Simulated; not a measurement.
# Magnetic state of CuO (Tenorite) from several starts, part 2 of 3

Does CuO (Tenorite) prefer parallel or opposed moments?

Plane-wave spin-polarised DFT; first run at PBE with U = 6 eV on Cu d; each input names its own settings.

So far, largest site moment (μB): step 2 (order 1, typed as ferro ++) 0.628; step 3 (order 2, typed as antiferro +−) 0.555; step 4 (run 3 (antiferro q=(0,1/2,1/2) +−+−)) 0.602.

### 5. Run 4 (antiferro q=(1/2,1/2,0) +−+−)

Level of this step: PBE with U = 6 eV on Cu d; plane-wave spin-polarised DFT, collinear, PAW, self-consistent single point; PAW set soft_1.

A self-consistent run from these starting moments shows which magnetic state they lead to.

The shells start from the occupation matrices of the lowest run so far, in the hope that the orders share one orbital state.

This order needs a doubled cell of 8 atoms.

This run holds the same structure in another cell (a 2.900 → 5.801 Å, b 5.801 → 4.684 Å, c 5.544 → 5.129 Å, α 66.5 → 99.5°, β 88.0 → 97.7°, γ 72.3 → 36.2°).

input.yaml reads:

```yaml
crystal:
  lattice:
    - [4.6837, -3.4226, 0.0]
    - [4.6837, 0.0, 0.0]
    - [-0.8500274268, 0.0, 5.0578693947]
  atoms:
    - { symbol: Cu, position: [0.75, 0.5, 0.0], spin: 1.0 }
    - { symbol: Cu, position: [0.25, 0.5, 0.0], spin: -1.0 }
    - { symbol: Cu, position: [0.25, 0.0, 0.5], spin: 1.0 }
    - { symbol: Cu, position: [0.75, 0.0, 0.5], spin: -1.0 }
    - { symbol: O, position: [0.0816, 0.4184, 0.25] }
    - { symbol: O, position: [0.5816, 0.4184, 0.25] }
    - { symbol: O, position: [0.9184, 0.5816, 0.75] }
    - { symbol: O, position: [0.4184, 0.5816, 0.75] }
magnetization:
  spin_polarized: true
kpoints:
  mp_grid: { grid: [4, 8, 8] }
hamiltonian:
  xc: pbe
  hubbard:
    occupation_matrices:
      a0_more:
        matrix:
          - [0.9957, -0.0006, -0.0015, -0.0009, 0.0033]
          - [-0.0006, 0.9901, 0.0051, -0.0026, 0.0025]
          - [-0.0015, 0.0051, 0.9908, 0.0009, 0.0036]
          - [-0.0009, -0.0026, 0.0009, 0.9949, 0.0024]
          - [0.0033, 0.0025, 0.0036, 0.0024, 0.9875]
      a0_less:
        matrix:
          - [0.9966, 0.0016, -0.0032, -0.0001, 0.0041]
          - [0.0016, 0.6793, 0.231, -0.1023, -0.034]
          - [-0.0032, 0.231, 0.8276, 0.0732, 0.0303]
          - [-0.0001, -0.1023, 0.0732, 0.9649, -0.0091]
          - [0.0041, -0.034, 0.0303, -0.0091, 0.9833]
      a1_more:
        matrix:
          - [0.9957, -0.0006, 0.0015, -0.0009, -0.0033]
          - [-0.0006, 0.9901, -0.0051, -0.0026, -0.0025]
          - [0.0015, -0.0051, 0.9908, -0.0009, 0.0036]
          - [-0.0009, -0.0026, -0.0009, 0.9949, -0.0024]
          - [-0.0033, -0.0025, 0.0036, -0.0024, 0.9875]
      a1_less:
        matrix:
          - [0.9966, 0.0016, 0.0032, -0.0001, -0.0041]
          - [0.0016, 0.6793, -0.231, -0.1023, 0.034]
          - [0.0032, -0.231, 0.8276, -0.0732, 0.0303]
          - [-0.0001, -0.1023, -0.0732, 0.9649, 0.0091]
          - [-0.0041, 0.034, 0.0303, 0.0091, 0.9833]
    sites:
      - { site: 0, l: d, u_eff: 6.0, starting_ns: [{ spin: up, occupation_matrix: a0_more }, { spin: down, occupation_matrix: a0_less }] }
      - { site: 1, l: d, u_eff: 6.0, starting_ns: [{ spin: up, occupation_matrix: a0_less }, { spin: down, occupation_matrix: a0_more }] }
      - { site: 2, l: d, u_eff: 6.0, starting_ns: [{ spin: up, occupation_matrix: a1_more }, { spin: down, occupation_matrix: a1_less }] }
      - { site: 3, l: d, u_eff: 6.0, starting_ns: [{ spin: up, occupation_matrix: a1_less }, { spin: down, occupation_matrix: a1_more }] }
    projectors: ortho-atomic
  pseudopotentials: { kind: paw, paw: { folder: soft_1 } }
scf:
  occupations: { method: fermi_dirac, width: 0.05 }
  lower_state_search: "off"
checkpoint:
  write: ground.run
  compress: false
  write_wavefunctions: false
  write_every: 100000
```

Command:

```
$ dft run input.yaml --threads 4 --pin off --max-ram 8192MiB --backend cpu --events-out ev --progress --plain --runs-dir out
```

Numbers of over 12 decimals in the logs are rounded to 6 here.

Log:

```text
[...]
Crystal: 8 atoms, lattice volume = 81.080 Å³
Basis set: ecut = 420 eV, 1593 PW (Γ)
Bands: 63, of which v1, the nominal top of the filled ones, is band 50 counted from 1 (49 counted from 0)
Symmetry: 4 space group operations
[...]
k-points: 86 of 256
[...]
Starting moments: Σ|m| = 4 μB on 4 of 8 sites
[...]
Free energy (F): -28760.550524 eV
[...]
Internal energy: -28760.550469 eV  (E = F + TS)
E sigma→0 (E₀):  -28760.550496 eV
Entropy (-TS):   -0.000055 eV (-0.007 meV/atom)
Fermi energy:    11.649405 eV
[...]
--- Specified on-site occupations, and those of the state reported ---
  electrons in the specified blocks: 37.6428 specified, 37.6599 found
[...]
Occupation matrices written to <dir>
[key lines of the parts left out:]
SCF converged after 17 iterations
Magnetization: 0.0000 μB (50.0000 up, 50.0000 down)
```

It took 9 s on 4 threads of Intel Xeon at 2.60GHz (Ice Lake), shared host; peak memory 0.93 GiB; 35 s of CPU time.

The run ends antiferromagnetic, with moments up to 0.561 μB, 39.6 meV an atom below the first run in free energy.

### 6. Start 5: antiferro q=(1/2,1/2,0) +−−+

To compare like with like, the orbital state of the lowest run so far is carried over.

This order needs a doubled cell of 8 atoms.

input.yaml reads:

```yaml
crystal:
  lattice:
    - [4.6837, -3.4226, 0.0]
    - [4.6837, 0.0, 0.0]
    - [-0.8500274268, 0.0, 5.0578693947]
  atoms:
    - { symbol: Cu, position: [0.75, 0.5, 0.0], spin: 1.0 }
    - { symbol: Cu, position: [0.25, 0.5, 0.0], spin: -1.0 }
    - { symbol: Cu, position: [0.25, 0.0, 0.5], spin: -1.0 }
    - { symbol: Cu, position: [0.75, 0.0, 0.5], spin: 1.0 }
    - { symbol: O, position: [0.0816, 0.4184, 0.25] }
    - { symbol: O, position: [0.5816, 0.4184, 0.25] }
    - { symbol: O, position: [0.9184, 0.5816, 0.75] }
    - { symbol: O, position: [0.4184, 0.5816, 0.75] }
magnetization:
  spin_polarized: true
kpoints:
  mp_grid: { grid: [4, 8, 8] }
hamiltonian:
  xc: pbe
  hubbard:
    occupation_matrices:
      a0_more:
        matrix:
          - [0.9963, -0.0007, -0.0013, -0.0016, 0.0033]
          - [-0.0007, 0.9905, 0.0056, -0.0024, 0.0028]
          - [-0.0013, 0.0056, 0.9903, 0.0009, 0.0036]
          - [-0.0016, -0.0024, 0.0009, 0.9957, 0.0025]
          - [0.0033, 0.0028, 0.0036, 0.0025, 0.9878]
      a0_less:
        matrix:
          - [0.996, 0.0031, -0.0043, 0.0012, 0.0044]
          - [0.0031, 0.6842, 0.2291, -0.1037, -0.0323]
          - [-0.0043, 0.2291, 0.8277, 0.0748, 0.0291]
          - [0.0012, -0.1037, 0.0748, 0.9624, -0.0091]
          - [0.0044, -0.0323, 0.0291, -0.0091, 0.9832]
      a1_more:
        matrix:
          - [0.9963, -0.0007, 0.0013, -0.0016, -0.0033]
          - [-0.0007, 0.9905, -0.0056, -0.0024, -0.0028]
          - [0.0013, -0.0056, 0.9903, -0.0009, 0.0036]
          - [-0.0016, -0.0024, -0.0009, 0.9957, -0.0025]
          - [-0.0033, -0.0028, 0.0036, -0.0025, 0.9878]
      a1_less:
        matrix:
          - [0.996, 0.0031, 0.0043, 0.0012, -0.0044]
          - [0.0031, 0.6842, -0.2291, -0.1037, 0.0323]
          - [0.0043, -0.2291, 0.8277, -0.0748, 0.0291]
          - [0.0012, -0.1037, -0.0748, 0.9624, 0.0091]
          - [-0.0044, 0.0323, 0.0291, 0.0091, 0.9832]
    sites:
      - { site: 0, l: d, u_eff: 6.0, starting_ns: [{ spin: up, occupation_matrix: a0_more }, { spin: down, occupation_matrix: a0_less }] }
      - { site: 1, l: d, u_eff: 6.0, starting_ns: [{ spin: up, occupation_matrix: a0_less }, { spin: down, occupation_matrix: a0_more }] }
      - { site: 2, l: d, u_eff: 6.0, starting_ns: [{ spin: up, occupation_matrix: a1_less }, { spin: down, occupation_matrix: a1_more }] }
      - { site: 3, l: d, u_eff: 6.0, starting_ns: [{ spin: up, occupation_matrix: a1_more }, { spin: down, occupation_matrix: a1_less }] }
    projectors: ortho-atomic
  pseudopotentials: { kind: paw, paw: { folder: soft_1 } }
scf:
  occupations: { method: fermi_dirac, width: 0.05 }
  lower_state_search: "off"
checkpoint:
  write: ground.run
  compress: false
  write_wavefunctions: false
  write_every: 100000
```

Log:

```text
[...]
Crystal: 8 atoms, lattice volume = 81.080 Å³
Basis set: ecut = 420 eV, 1593 PW (Γ)
Bands: 63, of which v1, the nominal top of the filled ones, is band 50 counted from 1 (49 counted from 0)
Symmetry: 4 space group operations
[...]
k-points: 86 of 256
[...]
Starting moments: Σ|m| = 4 μB on 4 of 8 sites
[...]
Free energy (F): -28760.270113 eV
[...]
Internal energy: -28760.264790 eV  (E = F + TS)
E sigma→0 (E₀):  -28760.267452 eV
Entropy (-TS):   -0.005323 eV (-0.665 meV/atom)
Fermi energy:    11.682785 eV
[...]
--- Specified on-site occupations, and those of the state reported ---
  electrons in the specified blocks: 37.6564 specified, 37.5880 found
[...]
Occupation matrices written to <dir>
[key lines of the parts left out:]
SCF converged after 23 iterations
Magnetization: 0.0000 μB (50.0000 up, 50.0000 down)
```

Wall time 11 s (4 threads); peak memory 0.95 GiB; 44 s of CPU time.

The run ends antiferromagnetic, with moments up to 0.603 μB, 4.53 meV an atom below the first run in free energy.

### 7. Order 6, typed as antiferro q=(0,1/2,1/2) +−−+

To compare like with like, the orbital state of the lowest run so far is carried over.

This order needs a doubled cell of 8 atoms.

input.yaml, as its differences from that of step 6:

```diff
@@ -2,14 +2,14 @@
   lattice:
-    - [4.6837, -3.4226, 0.0]
-    - [4.6837, 0.0, 0.0]
-    - [-0.8500274268, 0.0, 5.0578693947]
+    - [2.34185, -1.7113, 0.0]
+    - [4.6837, 3.4226, 0.0]
+    - [1.4918225732, 1.7113, 5.0578693947]
   atoms:
-    - { symbol: Cu, position: [0.75, 0.5, 0.0], spin: 1.0 }
-    - { symbol: Cu, position: [0.25, 0.5, 0.0], spin: -1.0 }
-    - { symbol: Cu, position: [0.25, 0.0, 0.5], spin: -1.0 }
-    - { symbol: Cu, position: [0.75, 0.0, 0.5], spin: 1.0 }
-    - { symbol: O, position: [0.0816, 0.4184, 0.25] }
-    - { symbol: O, position: [0.5816, 0.4184, 0.25] }
-    - { symbol: O, position: [0.9184, 0.5816, 0.75] }
-    - { symbol: O, position: [0.4184, 0.5816, 0.75] }
+    - { symbol: Cu, position: [0.0, 0.25, 0.0], spin: 1.0 }
+    - { symbol: Cu, position: [0.0, 0.75, 0.0], spin: -1.0 }
+    - { symbol: Cu, position: [0.5, 0.75, 0.5], spin: -1.0 }
+    - { symbol: Cu, position: [0.5, 0.25, 0.5], spin: 1.0 }
+    - { symbol: O, position: [0.5816, 0.0842, 0.25] }
+    - { symbol: O, position: [0.5816, 0.5842, 0.25] }
+    - { symbol: O, position: [0.4184, 0.9158, 0.75] }
+    - { symbol: O, position: [0.4184, 0.4158, 0.75] }
 magnetization:
@@ -17,3 +17,3 @@
 kpoints:
-  mp_grid: { grid: [4, 8, 8] }
+  mp_grid: { grid: [8, 4, 8] }
 hamiltonian:
```

Log:

```text
[...]
Crystal: 8 atoms, lattice volume = 81.080 Å³
Basis set: ecut = 420 eV, 1587 PW (Γ)
Bands: 63, of which v1, the nominal top of the filled ones, is band 50 counted from 1 (49 counted from 0)
Symmetry: 2 space group operations
[...]
k-points: 132 of 256
[...]
Starting moments: Σ|m| = 4 μB on 4 of 8 sites
[...]
Free energy (F): -28760.571935 eV
[...]
Internal energy: -28760.571907 eV  (E = F + TS)
E sigma→0 (E₀):  -28760.571921 eV
Entropy (-TS):   -0.000028 eV (-0.004 meV/atom)
Fermi energy:    11.622694 eV
[...]
--- Specified on-site occupations, and those of the state reported ---
  electrons in the specified blocks: 37.6564 specified, 37.6706 found
[...]
Occupation matrices written to <dir>
[key lines of the parts left out:]
SCF converged after 18 iterations
Magnetization: 0.0000 μB (50.0000 up, 50.0000 down)
```

Run time: 13 s. Hardware: 4 threads; peak memory 1.2 GiB.

The run ends antiferromagnetic, with moments up to 0.561 μB, 42.3 meV an atom below the first run in free energy.

### 8. Order 7, typed as antiferro q=(1/2,1/2,0) +−+−

The same order again, its shells started from the orbital state of the lowest run.

input.yaml reads:

```yaml
crystal:
  lattice:
    - [4.6837, -3.4226, 0.0]
    - [4.6837, 0.0, 0.0]
    - [-0.8500274268, 0.0, 5.0578693947]
  atoms:
    - { symbol: Cu, position: [0.75, 0.5, 0.0], spin: 1.0 }
    - { symbol: Cu, position: [0.25, 0.5, 0.0], spin: -1.0 }
    - { symbol: Cu, position: [0.25, 0.0, 0.5], spin: 1.0 }
    - { symbol: Cu, position: [0.75, 0.0, 0.5], spin: -1.0 }
    - { symbol: O, position: [0.0816, 0.4184, 0.25] }
    - { symbol: O, position: [0.5816, 0.4184, 0.25] }
    - { symbol: O, position: [0.9184, 0.5816, 0.75] }
    - { symbol: O, position: [0.4184, 0.5816, 0.75] }
magnetization:
  spin_polarized: true
kpoints:
  mp_grid: { grid: [4, 8, 8] }
hamiltonian:
  xc: pbe
  hubbard:
    occupation_matrices:
      a0_more:
        matrix:
          - [0.9964, -0.001, -0.0016, -0.0008, 0.0033]
          - [-0.001, 0.9906, 0.0049, -0.0021, 0.0025]
          - [-0.0016, 0.0049, 0.9908, 0.0004, 0.0035]
          - [-0.0008, -0.0021, 0.0004, 0.9966, 0.0027]
          - [0.0033, 0.0025, 0.0035, 0.0027, 0.9878]
      a0_less:
        matrix:
          - [0.9958, 0.0028, -0.0034, -0.0001, 0.0045]
          - [0.0028, 0.6788, 0.2272, -0.0975, -0.0327]
          - [-0.0034, 0.2272, 0.8329, 0.0688, 0.029]
          - [-0.0001, -0.0975, 0.0688, 0.9663, -0.0086]
          - [0.0045, -0.0327, 0.029, -0.0086, 0.983]
      a1_more:
        matrix:
          - [0.9965, -0.0004, 0.0016, -0.0006, -0.0035]
          - [-0.0004, 0.9891, -0.0057, -0.0034, -0.0024]
          - [0.0016, -0.0057, 0.9906, -0.0006, 0.0035]
          - [-0.0006, -0.0034, -0.0006, 0.9958, -0.0024]
          - [-0.0035, -0.0024, 0.0035, -0.0024, 0.9877]
      a1_less:
        matrix:
          - [0.9959, 0.0066, 0.0067, 0.0011, -0.0044]
          - [0.0066, 0.6814, -0.2284, -0.1006, 0.0333]
          - [0.0067, -0.2284, 0.8297, -0.0726, 0.0297]
          - [0.0011, -0.1006, -0.0726, 0.9643, 0.0088]
          - [-0.0044, 0.0333, 0.0297, 0.0088, 0.9832]
    sites:
      - { site: 0, l: d, u_eff: 6.0, starting_ns: [{ spin: up, occupation_matrix: a0_more }, { spin: down, occupation_matrix: a0_less }] }
      - { site: 1, l: d, u_eff: 6.0, starting_ns: [{ spin: up, occupation_matrix: a0_less }, { spin: down, occupation_matrix: a0_more }] }
      - { site: 2, l: d, u_eff: 6.0, starting_ns: [{ spin: up, occupation_matrix: a1_more }, { spin: down, occupation_matrix: a1_less }] }
      - { site: 3, l: d, u_eff: 6.0, starting_ns: [{ spin: up, occupation_matrix: a1_less }, { spin: down, occupation_matrix: a1_more }] }
    projectors: ortho-atomic
  pseudopotentials: { kind: paw, paw: { folder: soft_1 } }
scf:
  occupations: { method: fermi_dirac, width: 0.05 }
  lower_state_search: "off"
checkpoint:
  write: ground.run
  compress: false
  write_wavefunctions: false
  write_every: 100000
```

Log:

```text
[...]
Free energy (F): -28760.550524 eV
[...]
Internal energy: -28760.550469 eV  (E = F + TS)
E sigma→0 (E₀):  -28760.550496 eV
Entropy (-TS):   -0.000055 eV (-0.007 meV/atom)
Fermi energy:    11.649386 eV
[...]
--- Specified on-site occupations, and those of the state reported ---
  electrons in the specified blocks: 37.6664 specified, 37.6599 found
[...]
Occupation matrices written to <dir>
[key lines of the parts left out:]
SCF converged after 19 iterations
Magnetization: 0.0000 μB (50.0000 up, 50.0000 down)
```

Wall time 14 s (4 threads); peak memory 1.2 GiB.

The run ends antiferromagnetic, with moments up to 0.561 μB, 39.6 meV an atom below the first run in free energy.

It ends on the same state as the earlier run of this order.

### 9. Run 8 (antiferro +−)

The same order again, its shells started from the orbital state of the lowest run.

input.yaml, as its differences from that of step 8:

```diff
@@ -2,13 +2,9 @@
   lattice:
-    - [4.6837, -3.4226, 0.0]
-    - [4.6837, 0.0, 0.0]
+    - [2.34185, -1.7113, 0.0]
+    - [2.34185, 1.7113, 0.0]
     - [-0.8500274268, 0.0, 5.0578693947]
   atoms:
-    - { symbol: Cu, position: [0.75, 0.5, 0.0], spin: 1.0 }
-    - { symbol: Cu, position: [0.25, 0.5, 0.0], spin: -1.0 }
-    - { symbol: Cu, position: [0.25, 0.0, 0.5], spin: 1.0 }
-    - { symbol: Cu, position: [0.75, 0.0, 0.5], spin: -1.0 }
-    - { symbol: O, position: [0.0816, 0.4184, 0.25] }
+    - { symbol: Cu, position: [0.0, 0.5, 0.0], spin: 1.0 }
+    - { symbol: Cu, position: [0.5, 0.0, 0.5], spin: -1.0 }
     - { symbol: O, position: [0.5816, 0.4184, 0.25] }
-    - { symbol: O, position: [0.9184, 0.5816, 0.75] }
     - { symbol: O, position: [0.4184, 0.5816, 0.75] }
@@ -17,3 +13,3 @@
 kpoints:
-  mp_grid: { grid: [4, 8, 8] }
+  mp_grid: { grid: [8, 8, 8] }
 hamiltonian:
@@ -52,5 +48,3 @@
       - { site: 0, l: d, u_eff: 6.0, starting_ns: [{ spin: up, occupation_matrix: a0_more }, { spin: down, occupation_matrix: a0_less }] }
-      - { site: 1, l: d, u_eff: 6.0, starting_ns: [{ spin: up, occupation_matrix: a0_less }, { spin: down, occupation_matrix: a0_more }] }
-      - { site: 2, l: d, u_eff: 6.0, starting_ns: [{ spin: up, occupation_matrix: a1_more }, { spin: down, occupation_matrix: a1_less }] }
-      - { site: 3, l: d, u_eff: 6.0, starting_ns: [{ spin: up, occupation_matrix: a1_less }, { spin: down, occupation_matrix: a1_more }] }
+      - { site: 1, l: d, u_eff: 6.0, starting_ns: [{ spin: up, occupation_matrix: a1_less }, { spin: down, occupation_matrix: a1_more }] }
     projectors: ortho-atomic
```

Log:

```text
[...]
Crystal: 4 atoms, lattice volume = 40.540 Å³
Basis set: ecut = 420 eV, 787 PW (Γ)
Bands: 32, of which v1, the nominal top of the filled ones, is band 25 counted from 1 (24 counted from 0)
Symmetry: 2 space group operations
[...]
k-points: 260 of 512
[...]
Starting moments: Σ|m| = 2 μB on 2 of 4 sites
[...]
Free energy (F): -14380.257639 eV
[...]
Internal energy: -14380.257539 eV  (E = F + TS)
E sigma→0 (E₀):  -14380.257589 eV
Entropy (-TS):   -0.000100 eV (-0.025 meV/atom)
Fermi energy:    11.596436 eV
[...]
--- Specified on-site occupations, and those of the state reported ---
  electrons in the specified blocks: 18.8332 specified, 18.8242 found
[...]
Occupation matrices written to <dir>
[key lines of the parts left out:]
SCF converged after 21 iterations
Magnetization: -0.0000 μB (25.0000 up, 25.0000 down)
```

The job ended after 13 s (4 threads; peak memory 0.82 GiB; 50 s of CPU time).

The run ends antiferromagnetic, with moments up to 0.555 μB, 35.2 meV an atom below the first run in free energy.

It ends on the same state as the earlier run of this order.

### 10. Start 9: antiferro q=(0,1/2,1/2) +−+−

An open shell under U can end in several orbital states, so this order is run again from the occupation matrices of the lowest run so far.

input.yaml, as its differences from that of step 9:

```diff
@@ -3,9 +3,13 @@
     - [2.34185, -1.7113, 0.0]
-    - [2.34185, 1.7113, 0.0]
-    - [-0.8500274268, 0.0, 5.0578693947]
+    - [4.6837, 3.4226, 0.0]
+    - [1.4918225732, 1.7113, 5.0578693947]
   atoms:
-    - { symbol: Cu, position: [0.0, 0.5, 0.0], spin: 1.0 }
-    - { symbol: Cu, position: [0.5, 0.0, 0.5], spin: -1.0 }
-    - { symbol: O, position: [0.5816, 0.4184, 0.25] }
-    - { symbol: O, position: [0.4184, 0.5816, 0.75] }
+    - { symbol: Cu, position: [0.0, 0.25, 0.0], spin: 1.0 }
+    - { symbol: Cu, position: [0.0, 0.75, 0.0], spin: -1.0 }
+    - { symbol: Cu, position: [0.5, 0.75, 0.5], spin: 1.0 }
+    - { symbol: Cu, position: [0.5, 0.25, 0.5], spin: -1.0 }
+    - { symbol: O, position: [0.5816, 0.0842, 0.25] }
+    - { symbol: O, position: [0.5816, 0.5842, 0.25] }
+    - { symbol: O, position: [0.4184, 0.9158, 0.75] }
+    - { symbol: O, position: [0.4184, 0.4158, 0.75] }
 magnetization:
@@ -13,3 +17,3 @@
 kpoints:
-  mp_grid: { grid: [8, 8, 8] }
+  mp_grid: { grid: [8, 4, 8] }
 hamiltonian:
@@ -48,3 +52,5 @@
       - { site: 0, l: d, u_eff: 6.0, starting_ns: [{ spin: up, occupation_matrix: a0_more }, { spin: down, occupation_matrix: a0_less }] }
-      - { site: 1, l: d, u_eff: 6.0, starting_ns: [{ spin: up, occupation_matrix: a1_less }, { spin: down, occupation_matrix: a1_more }] }
+      - { site: 1, l: d, u_eff: 6.0, starting_ns: [{ spin: up, occupation_matrix: a0_less }, { spin: down, occupation_matrix: a0_more }] }
+      - { site: 2, l: d, u_eff: 6.0, starting_ns: [{ spin: up, occupation_matrix: a1_more }, { spin: down, occupation_matrix: a1_less }] }
+      - { site: 3, l: d, u_eff: 6.0, starting_ns: [{ spin: up, occupation_matrix: a1_less }, { spin: down, occupation_matrix: a1_more }] }
     projectors: ortho-atomic
```

Log:

```text
[...]
Crystal: 8 atoms, lattice volume = 81.080 Å³
Basis set: ecut = 420 eV, 1587 PW (Γ)
Bands: 63, of which v1, the nominal top of the filled ones, is band 50 counted from 1 (49 counted from 0)
Symmetry: 2 space group operations
[...]
k-points: 132 of 256
[...]
Starting moments: Σ|m| = 4 μB on 4 of 8 sites
[...]
Free energy (F): -28760.287463 eV
[...]
Internal energy: -28760.285290 eV  (E = F + TS)
E sigma→0 (E₀):  -28760.286377 eV
Entropy (-TS):   -0.002174 eV (-0.272 meV/atom)
Fermi energy:    11.566026 eV
[...]
--- Specified on-site occupations, and those of the state reported ---
  electrons in the specified blocks: 37.6664 specified, 37.5814 found
[...]
Occupation matrices written to <dir>
[key lines of the parts left out:]
SCF converged after 23 iterations
Magnetization: 0.0000 μB (50.0000 up, 50.0000 down)
```

The job ended after 16 s (4 threads; peak memory 1.2 GiB; 62 s of CPU time).

The run ends antiferromagnetic, with moments up to 0.602 μB, 6.70 meV an atom below the first run in free energy.

It ends on the same state as the earlier run of this order.

[end of part 2 of 3]

[Logs and program files are shortened in this print: banners, set-up blocks, solver, clock and traceback lines can be left out without a mark of their own.]

[Logs are printed without paths, hosts, clocks, repeated set-up lines and the standing remarks that a program may print on its own settings, such as how far it seeks lower states.]

[Hosts, paths, dates, database ids (printed as entryN), source tags and the programs' standing remarks are cut or masked in the printed files.]

[Where a cell is said to come from a database of computed structures, the database is the Materials Project.]
